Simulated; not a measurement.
# TePb (Fm-3m): zone-centre modes under pressure, part 2 of 3

Aim: how do the optical modes of TePb (Fm-3m) move with volume?

DFT PBE, scalar-relativistic, plane waves, PAW; PAW set soft_1.

So far. Step 3 (Tight relaxation): The forces vanish by symmetry and the pressure is 0.004 GPa, within the tolerances set. The cell now holds 35.44 Å³/atom.

In doubt: the program warns that the response may not be converged on this k-mesh (step 4), which bears on the force constants and all frequencies.

## 4. Modes at rest

The modes at rest are the reference of the series, and the response to a field gives the dielectric tensor and the Born charges.

input.yaml reads:

```yaml
crystal:
  lattice:
    - [0.0, 3.2847098189, 3.2847098189]
    - [3.2847098189, 0.0, 3.2847098189]
    - [3.2847098189, 3.2847098189, 0.0]
  atoms:
    - { symbol: Te, position: [0.5, 0.5, 0.5] }
    - { symbol: Pb, position: [0.0, 0.0, 0.0] }
kpoints:
  mp_grid: { grid: [16, 16, 16] }
hamiltonian:
  xc: pbe
  pseudopotentials: { kind: paw, paw: { folder: soft_1 } }
scf:
  occupations: { method: fixed }
output:
  eigenvalues: true
phonons:
  method: dfpt
  dielectric: true
  rigid_motions: translations
  raman: true
```

Launch:

```sh
> dft run input.yaml --threads 4 --pin off --max-ram 10240MiB --backend cpu --events-out ev --progress --plain --runs-dir out
```

Numbers of over 12 decimals in the logs are rounded to 6 here.

What it wrote:

```text
[...]
Crystal: 2 atoms, lattice volume = 70.880 Å³
Basis set: ecut = 420 eV, 1411 PW (Γ), exchange–correlation on 64×64×64 points (8 copies of the dense FFT grid, shifted against one another)
Bands: 19, of which v1, the nominal top of the filled ones, is band 15 counted from 1 (14 counted from 0)
Symmetry: 48 space group operations
k-points: 349 of 4096 (irreducible under 8 space group operations, time reversal used)
[...]
SCF iter   1: F=—  HF=-18890.144579 eV  |F-HF|=—  |Δ(HF+E_count)|=         —  Δρ=2.59e-2  dr2=1.40e0  ethr=3.10e-3  ⟨swp⟩=5.0  Hψ=28708  notcnv=0  defer=621
[...]
SCF iter   9: F=-18889.700690 eV  HF=-18889.700690 eV  |F-HF|=1.46e-11  |Δ(HF+E_count)|=  1.31e-10  Δρ=1.80e-7  dr2=1.67e-11  ethr=1.00e-12  ⟨swp⟩=10.5  Hψ=47841  notcnv=0
SCF 1 converged in 9 iterations: F = -18889.700690 eV  dr2 = 1.67e-11
[...]
DFPT response loops at Γ: preconditioner auto → none (the input reference at scf.mixing.eps_inf says where Resta's filter doesn't serve); β = 0.50; Broyden in place of MSR1
── the response to a field inside a basis, on 16×16×16 k-points: an SCF that follows is theirs, and a resumed run solves both again ──
Bands: 16, of which v1, the nominal top of the filled ones, is band 15 counted from 1 (14 counted from 0)
k-points: 408
[...]
Eigensolver: Dense (408 Hₖ)
SCF iter   1: F=—  HF=-18889.686170 eV  |F-HF|=—  |Δ(HF+E_count)|=         —  Δρ=9.72e-5  dr2=1.85e-6  ethr=1.00e-1
[...]
SCF iter   6: F=-18889.686175 eV  HF=-18889.686175 eV  |F-HF|=7.28e-12  |Δ(HF+E_count)|=  2.00e-10  Δρ=1.03e-7  dr2=3.66e-12  ethr=1.00e-12
SCF 1 converged in 6 iterations: F = -18889.686175 eV  dr2 = 3.66e-12
[...]
WARN: field response: ε∞ stands inside a basis, on 16×16×16 points; the force constants stand on the 16×16×16 k-mesh, whose period is 13.58 times the interband length at k = (0.0000, 0.0000, -0.5000), direct gap 0.834 eV, under 14: take them and everything formed from them as unconverged, and compare with a denser kpoints.mp_grid
SCF converged after 9 iterations
Free energy (F): -18889.700690 eV
[...]
Internal energy: -18889.700690 eV  (E = F + TS)
E sigma→0 (E₀):  -18889.700690 eV
Fermi energy:    8.000307 eV
[...]
--- Band table (eV; the first three rows and the last of 349) ---
  k-point 0: bands = [... 11 lower, 2.2884, 6.8452, 6.8452, 6.8452, 12.0309, 12.0309, 12.0309, 13.9378]
  k-point 1: bands = [... 11 lower, 2.1910, 6.8544, 6.8544, 6.8982, 11.8041, 11.8715, 11.8715, 13.8669]
  k-point 2: bands = [... 11 lower, 1.9206, 6.8826, 6.8826, 7.0377, 11.2936, 11.4810, 11.4810, 13.7824]
  k-point 348: bands = [... 11 lower, 0.1956, 4.5647, 4.5647, 7.7243, 9.7323, 13.2122, 13.2122, 14.7627]
--- Phonons (Γ-DFPT): 2 representative perturbations + reference, on 349 of 4096 k-points (Σ response iterations 6) ---
  k mesh reduced under 8 symmetry operations, with k and −k counted as one. Each operation leaves every solved perturbation unchanged. A smaller set is not considered because the run solves the response to a homogeneous field
  ASR residual: 3.983e-4 → 0.000e0 eV/Å²; symmetrization residual: 4.004e-6 eV/Å²
  ASR residual per site (eV/Å²): 3.98e-4 7.60e-5
  Γ frequencies (cm⁻¹): 0.00 0.00 0.00 25.36 25.36 25.36
  ε∞ (high-frequency dielectric tensor):
       26.593564     0.000000     0.000000
        0.000000    26.593564    -0.000000
        0.000000    -0.000000    26.593564
  ε⁰ (static dielectric tensor: ions relaxed, cell fixed):
      480.107448    -0.000000    -0.000000
       -0.000000   480.107448    -0.000000
       -0.000000    -0.000000   480.107448
  ε⁰ − ε∞ (ionic part):
      453.513884    -0.000000    -0.000000
       -0.000000   453.513884     0.000000
       -0.000000     0.000000   453.513884
  softest optical mode at Γ: 25.36 cm⁻¹; the repairs (sum rule, projections) moved no ω² at Γ by more than (0.95 cm⁻¹)²
  Born effective charges Z* (e; rows j = field, columns β = displacement):
    site 0:
        -5.76070    0.00000    0.00000
         0.00000   -5.76070    0.00000
         0.00000   -0.00000   -5.76070
    site 1:
         5.76070   -0.00000   -0.00000
        -0.00000    5.76070   -0.00000
        -0.00000    0.00000    5.76070
  Z* charge neutrality: 2.155e-2 e pre-enforcement
  solved inside a basis spanned on kpoints, on 16×16×16 k-points transformed towards the longest dipole: ε∞ is read to err by 1.3e-1, Z* by 4.7e-2 e (field_mesh: kpoints solves on kpoints); Z* is corrected for what the basis lacks
  Raman tensors (in the event stream and the table raman_tensors.tsv): an entry may err by 8.9e-2 Å², one of the second-order susceptibility by 9.9e-18 pm/V (basis, points and sum rule); their sum over the sites missed zero by 9.974e-20 Å² ahead of its enforcement
  optical modes at Γ without the LO–TO term, one row a degenerate level:
      ω (cm⁻¹)  modes    IR ((D/Å)²/amu)  static Raman (Å⁴/amu)  depolarisation
         25.36      3            29.0856                 0.0000               —
  optical modes at Γ + LO–TO along q̂ = [1.0000, 0.0000, 0.0000]:
      ω (cm⁻¹)  modes    IR ((D/Å)²/amu)  static Raman (Å⁴/amu)  depolarisation
         25.36      2            19.3904                 0.0000               —
        107.77      1             9.6952                 0.0000               —
  optical modes at Γ + LO–TO along q̂ = [0.0000, 1.0000, 0.0000]:
      ω (cm⁻¹)  modes    IR ((D/Å)²/amu)  static Raman (Å⁴/amu)  depolarisation
         25.36      2            19.3904                 0.0000               —
        107.77      1             9.6952                 0.0000               —
  optical modes at Γ + LO–TO along q̂ = [0.0000, 0.0000, 1.0000]:
      ω (cm⁻¹)  modes    IR ((D/Å)²/amu)  static Raman (Å⁴/amu)  depolarisation
         25.36      2            19.3904                 0.0000               —
        107.77      1             9.6952                 0.0000               —
```

The job ended after 5.9 min (4 threads of INTEL XEON PLATINUM 8581C at 2.10GHz (Emerald Rapids), shared host; peak memory 3.6 GiB).

Numbers from this step:

* sum-rule residual before enforcement: 3.98e-4 eV/Å²
* miss of the charge sum rule: 0.02155 e
* estimated error of the dielectric tensor: 0.1328
* estimated error of the Born charges: 0.04672 e
* point group: m-3m
* highest optical mode at the zone centre (no LO-TO term): 25.36 cm⁻¹
* lowest optical zone-centre mode: 25.36 cm⁻¹
* mean high-frequency dielectric constant: 26.59
* largest Born charge (third of the trace): -5.761 e
* mean static dielectric constant: 480.1
* top of the zone-centre spectrum with the field: 107.8 cm⁻¹

Without the LO-TO term. Patterns of degenerate modes are one choice out of their space. The modes at Γ (shares of kinetic energy by element, %):

| mode | frequency (cm⁻¹) | symmetry | Te % | Pb % |
| --- | --- | --- | --- | --- |
| 1 | 0.0 | acoustic | 38 | 62 |
| 2 | 0.0 | acoustic | 38 | 62 |
| 3 | 0.0 | acoustic | 38 | 62 |
| 4 | 25.4 | T1u | 62 | 38 |
| 5 | 25.4 | T1u | 62 | 38 |
| 6 | 25.4 | T1u | 62 | 38 |

Displacements in mode 5 (25.4 cm⁻¹), the largest set to 1:
```
Te1  0.00  0.00  1.00
Pb2  0.00  0.00 -0.62
```

Optical modes at the zone centre, without and with the macroscopic field of the longitudinal modes; each column is sorted by frequency, so a row need not hold one and the same mode. Modes with and without the field, by row:

| rank among optical modes | no field (cm⁻¹) | q along (1, 0, 0) (cm⁻¹) |
| --- | --- | --- |
| 1 | 25.4 | 25.4 |
| 2 | 25.4 | 25.4 |
| 3 | 25.4 | 107.8 |

Born charge (rows field, columns displacement) (e), principal values of the symmetric part by kind of site:

| atom | atoms with these values | low | middle | high | mean |
| --- | --- | --- | --- | --- | --- |
| Te1 | 1 | -5.76 | -5.76 | -5.76 | -5.76 |
| Pb2 | 1 | 5.76 | 5.76 | 5.76 | 5.76 |

In full for Pb2:

```
5.76 0.00 0.00
0.00 5.76 0.00
0.00 0.00 5.76
```

High-frequency dielectric tensor:

```
26.59  0.00  0.00
 0.00 26.59  0.00
 0.00  0.00 26.59
```

Static dielectric tensor (ions relaxed, fixed cell):

```
480.1   0.0   0.0
  0.0 480.1   0.0
  0.0   0.0 480.1
```

Transverse modes. Infrared lines, with heights relative to the strongest:

| position (cm⁻¹) | label | relative intensity |
| --- | --- | --- |
| 25 | T1u | 100 |

Before it was imposed, the acoustic sum rule was missed by 4.0e-4 eV/Å² and the charge sum rule by 0.022 e. Small misses are needed for a sound result but don't prove that mesh and cutoff are converged. The lowest optical mode is real, 25.4 cm⁻¹.

The log warns of the k mesh: “the force constants stand on the 16×16×16 k-mesh, whose period is 13.58 times the interband length at k = (0.0000, 0.0000, -0.5000), direct gap 0.834 eV, under 14: take them and everything formed from them as unconverged”. So the frequencies of this run count as unconverged too.

## 5. Ground state of a member: 1.06 times the volume at rest

The cell is set to 1.06 times the volume at rest; symmetry leaves nothing else free, so this is a single point.

input.yaml, the sections that differ from step 4:

```yaml
crystal:
  lattice:
    - [0.0, 3.3491322493, 3.3491322493]
    - [3.3491322493, 0.0, 3.3491322493]
    - [3.3491322493, 3.3491322493, 0.0]
  atoms:
    - { symbol: Te, position: [0.5, 0.5, 0.5] }
    - { symbol: Pb, position: [0.0, 0.0, 0.0] }
scf:
  occupations: { method: gaussian, width: 0.02 }
output:
  forces: true
  stress: true
  eigenvalues: true
# kpoints, hamiltonian: as in step 4
# phonons: removed
```

What it wrote:

```text
[...]
Crystal: 2 atoms, lattice volume = 75.132 Å³
Basis set: ecut = 420 eV, 1459 PW (Γ), exchange–correlation on 64×64×64 points (8 copies of the dense FFT grid, shifted against one another)
Bands: 19, of which v1, the nominal top of the filled ones, is band 15 counted from 1 (14 counted from 0)
Symmetry: 48 space group operations
[...]
k-points: 145 of 4096
[...]
SCF iter   1: F=—  HF=-18890.184015 eV  |F-HF|=—  |Δ(HF+E_count)|=         —  Δρ=2.65e-2  dr2=1.64e0  ethr=3.10e-3  ⟨swp⟩=7.9  Hψ=15811  notcnv=0
[...]
SCF iter   7: F=-18889.673267 eV  HF=-18889.673267 eV  |F-HF|=1.75e-9  |Δ(HF+E_count)|=   1.35e-7  Δρ=3.63e-6  dr2=8.52e-9  ethr=3.33e-10  ⟨swp⟩=7.2  Hψ=14281  notcnv=0
SCF 1 converged in 7 iterations: F = -18889.673267 eV  dr2 = 8.52e-9
[...]
SCF converged after 7 iterations
Free energy (F): -18889.673267 eV
[...]
Internal energy: -18889.673267 eV  (E = F + TS)
E sigma→0 (E₀):  -18889.673267 eV
Fermi energy:    7.604184 eV
[...]
--- Stress (GPa, compression-positive) ---
       -1.962873       0.000000      -0.000000
        0.000000      -1.962873       0.000000
       -0.000000       0.000000      -1.962873
  P = ⅓ Tr σ = -1.9629 GPa (-19.629 kbar)
--- Band table (eV; the first three rows and the last of 145) ---
  k-point 0: bands = [... 11 lower, 1.2920, 6.1889, 6.1889, 6.1889, 11.0908, 11.0908, 11.0908, 13.1961]
  k-point 1: bands = [... 11 lower, 1.2129, 6.1976, 6.1976, 6.2282, 10.8788, 10.9482, 10.9482, 13.1317]
  k-point 2: bands = [... 11 lower, 0.9904, 6.2239, 6.2239, 6.3339, 10.3972, 10.5932, 10.5932, 13.0503]
  k-point 144: bands = [... 11 lower, -0.4972, 4.0816, 4.0816, 6.9544, 8.9197, 12.2715, 12.2715, 13.8262]
```

Elapsed: 1.6 s, on 4 threads; peak memory 0.55 GiB.

This step gave:

| Quantity | Value |
| --- | --- |
| pressure | -1.963 GPa |
| gap on the k-mesh | 0.9277 eV |
| volume per atom | 37.57 Å³ |

The forces vanish by symmetry, at a pressure of -1.96 GPa.

## 6. Modes of this member: 1.06 times the volume at rest

The zone-centre modes follow for 1.06 times the volume at rest, with the response to a field.

input.yaml: that of step 5 with these lines changed.

```diff
@@ -14,6 +14,8 @@
 scf:
-  occupations: { method: gaussian, width: 0.02 }
+  occupations: { method: fixed }
 output:
-  forces: true
-  stress: true
   eigenvalues: true
+phonons:
+  method: dfpt
+  dielectric: true
+  rigid_motions: translations
```

What it wrote:

```text
[...]
Crystal: 2 atoms, lattice volume = 75.132 Å³
Basis set: ecut = 420 eV, 1459 PW (Γ), exchange–correlation on 64×64×64 points (8 copies of the dense FFT grid, shifted against one another)
Bands: 19, of which v1, the nominal top of the filled ones, is band 15 counted from 1 (14 counted from 0)
Symmetry: 48 space group operations
k-points: 349 of 4096 (irreducible under 8 space group operations, time reversal used)
[...]
SCF iter   1: F=—  HF=-18890.184436 eV  |F-HF|=—  |Δ(HF+E_count)|=         —  Δρ=2.65e-2  dr2=1.64e0  ethr=3.10e-3  ⟨swp⟩=4.9  Hψ=28512  notcnv=0  defer=604
[...]
SCF iter   9: F=-18889.673267 eV  HF=-18889.673267 eV  |F-HF|=2.18e-11  |Δ(HF+E_count)|=  5.31e-10  Δρ=8.41e-8  dr2=4.96e-12  ethr=1.00e-12  ⟨swp⟩=11.4  Hψ=50015  notcnv=0
SCF 1 converged in 9 iterations: F = -18889.673267 eV  dr2 = 4.96e-12
[...]
Bands: 16, of which v1, the nominal top of the filled ones, is band 15 counted from 1 (14 counted from 0)
k-points: 408 of 4096 (irreducible under 12 space group operations)
[...]
Eigensolver: Dense (408 Hₖ)
SCF iter   1: F=—  HF=-18889.660240 eV  |F-HF|=—  |Δ(HF+E_count)|=         —  Δρ=1.00e-4  dr2=2.19e-6  ethr=1.00e-1
[...]
SCF iter   4: F=-18889.660244 eV  HF=-18889.660244 eV  |F-HF|=6.69e-10  |Δ(HF+E_count)|=   2.88e-8  Δρ=2.23e-6  dr2=6.61e-9  ethr=4.71e-10
SCF 1 converged in 4 iterations: F = -18889.660244 eV  dr2 = 6.61e-9
[...]
SCF converged after 9 iterations
Free energy (F): -18889.673267 eV
[...]
Internal energy: -18889.673267 eV  (E = F + TS)
E sigma→0 (E₀):  -18889.673267 eV
Fermi energy:    7.140338 eV
[...]
--- Band table (eV; the first three rows and the last of 349) ---
  k-point 0: bands = [... 11 lower, 1.2920, 6.1889, 6.1889, 6.1889, 11.0908, 11.0908, 11.0908, 13.1961]
  k-point 1: bands = [... 11 lower, 1.2130, 6.1976, 6.1976, 6.2282, 10.8788, 10.9482, 10.9482, 13.1317]
  k-point 2: bands = [... 11 lower, 0.9905, 6.2239, 6.2239, 6.3339, 10.3973, 10.5933, 10.5933, 13.0503]
  k-point 348: bands = [... 11 lower, -0.4972, 4.0816, 4.0816, 6.9544, 8.9197, 12.2715, 12.2715, 13.8263]
[...]
ASR residual: 1.017e-4 → 0.000e0 eV/Å²; symmetrization residual: 1.533e-5 eV/Å²
  ASR residual per site (eV/Å²): 1.02e-4 5.82e-5
  Γ frequencies (cm⁻¹): -33.52 -33.52 -33.52 0.00 0.00 0.00
  ε∞ (high-frequency dielectric tensor):
       24.451173    -0.000000     0.000000
       -0.000000    24.451173     0.000000
        0.000000     0.000000    24.451173
[...]
Born effective charges Z* (e; rows j = field, columns β = displacement):
    site 0:
        -5.67289   -0.00000   -0.00000
         0.00000   -5.67289   -0.00000
        -0.00000    0.00000   -5.67289
    site 1:
         5.67289    0.00000    0.00000
        -0.00000    5.67289    0.00000
         0.00000   -0.00000    5.67289
  Z* charge neutrality: 7.810e-3 e pre-enforcement
  solved inside a basis spanned on kpoints, on 16×16×16 k-points, its susceptibility summed on 20×20×20: ε∞ is read to err by 9.9e-2, Z* by 2.5e-2 e (field_mesh: kpoints solves on kpoints); Z* is corrected for what the basis lacks
  optical modes at Γ without the LO–TO term, one row a degenerate level:
      ω (cm⁻¹)  modes    IR ((D/Å)²/amu)
        -33.52      3            28.2057
  optical modes at Γ + LO–TO along q̂ = [1.0000, 0.0000, 0.0000]:
      ω (cm⁻¹)  modes    IR ((D/Å)²/amu)
        -33.52      2            18.8038
         98.95      1             9.4019
  optical modes at Γ + LO–TO along q̂ = [0.0000, 1.0000, 0.0000]:
      ω (cm⁻¹)  modes    IR ((D/Å)²/amu)
        -33.52      2            18.8038
         98.95      1             9.4019
  optical modes at Γ + LO–TO along q̂ = [0.0000, 0.0000, 1.0000]:
      ω (cm⁻¹)  modes    IR ((D/Å)²/amu)
        -33.52      2            18.8038
         98.95      1             9.4019
```

Run time: 80 s. Hardware: 4 threads; peak memory 2 GiB.

This step gave:

| Property | Result |
| --- | --- |
| sum-rule residual before enforcement | 1.02e-4 eV/Å² |
| miss of the charge sum rule | 0.007810 e |
| estimated error of the dielectric tensor | 0.09914 |
| estimated error of the Born charges | 0.02549 e |
| highest optical mode at the zone centre (no LO-TO term) | -33.52 cm⁻¹ |
| lowest optical zone-centre mode | -33.52 cm⁻¹ |
| mean high-frequency dielectric constant | 24.45 |
| largest Born charge (third of the trace) | -5.673 e |
| top of the zone-centre spectrum with the field | 98.95 cm⁻¹ |

Without the LO-TO term. Patterns of degenerate modes are one choice out of their space. Modes at Γ, with each element's share of the kinetic energy (negative means imaginary):

| mode | frequency (cm⁻¹) | symmetry | Te % | Pb % |
| --- | --- | --- | --- | --- |
| 1 | -33.5 | T1u | 62 | 38 |
| 2 | -33.5 | T1u | 62 | 38 |
| 3 | -33.5 | T1u | 62 | 38 |
| 4 | 0.0 | acoustic | 38 | 62 |
| 5 | 0.0 | acoustic | 38 | 62 |
| 6 | 0.0 | acoustic | 38 | 62 |

Displacements in mode 3 (-33.5 cm⁻¹), the largest set to 1:
```
Te1  0.00  0.00  1.00
Pb2  0.00  0.00 -0.62
```

The optical mode without the LO-TO term lies at -33.5 cm⁻¹.

For the mean high-frequency dielectric constant, step 4 gave 26.6; this run, with volume ratio 1.06, gives 24.5 (-8 %).

(Continued in part 3 of 3.)

[Logs are printed without paths, hosts, clocks, repeated set-up lines and the standing remarks that a program may print on its own settings, such as how far it seeks lower states.]

[Hosts, paths, dates, database ids (printed as entryN), source tags and the programs' standing remarks are cut or masked in the printed files.]
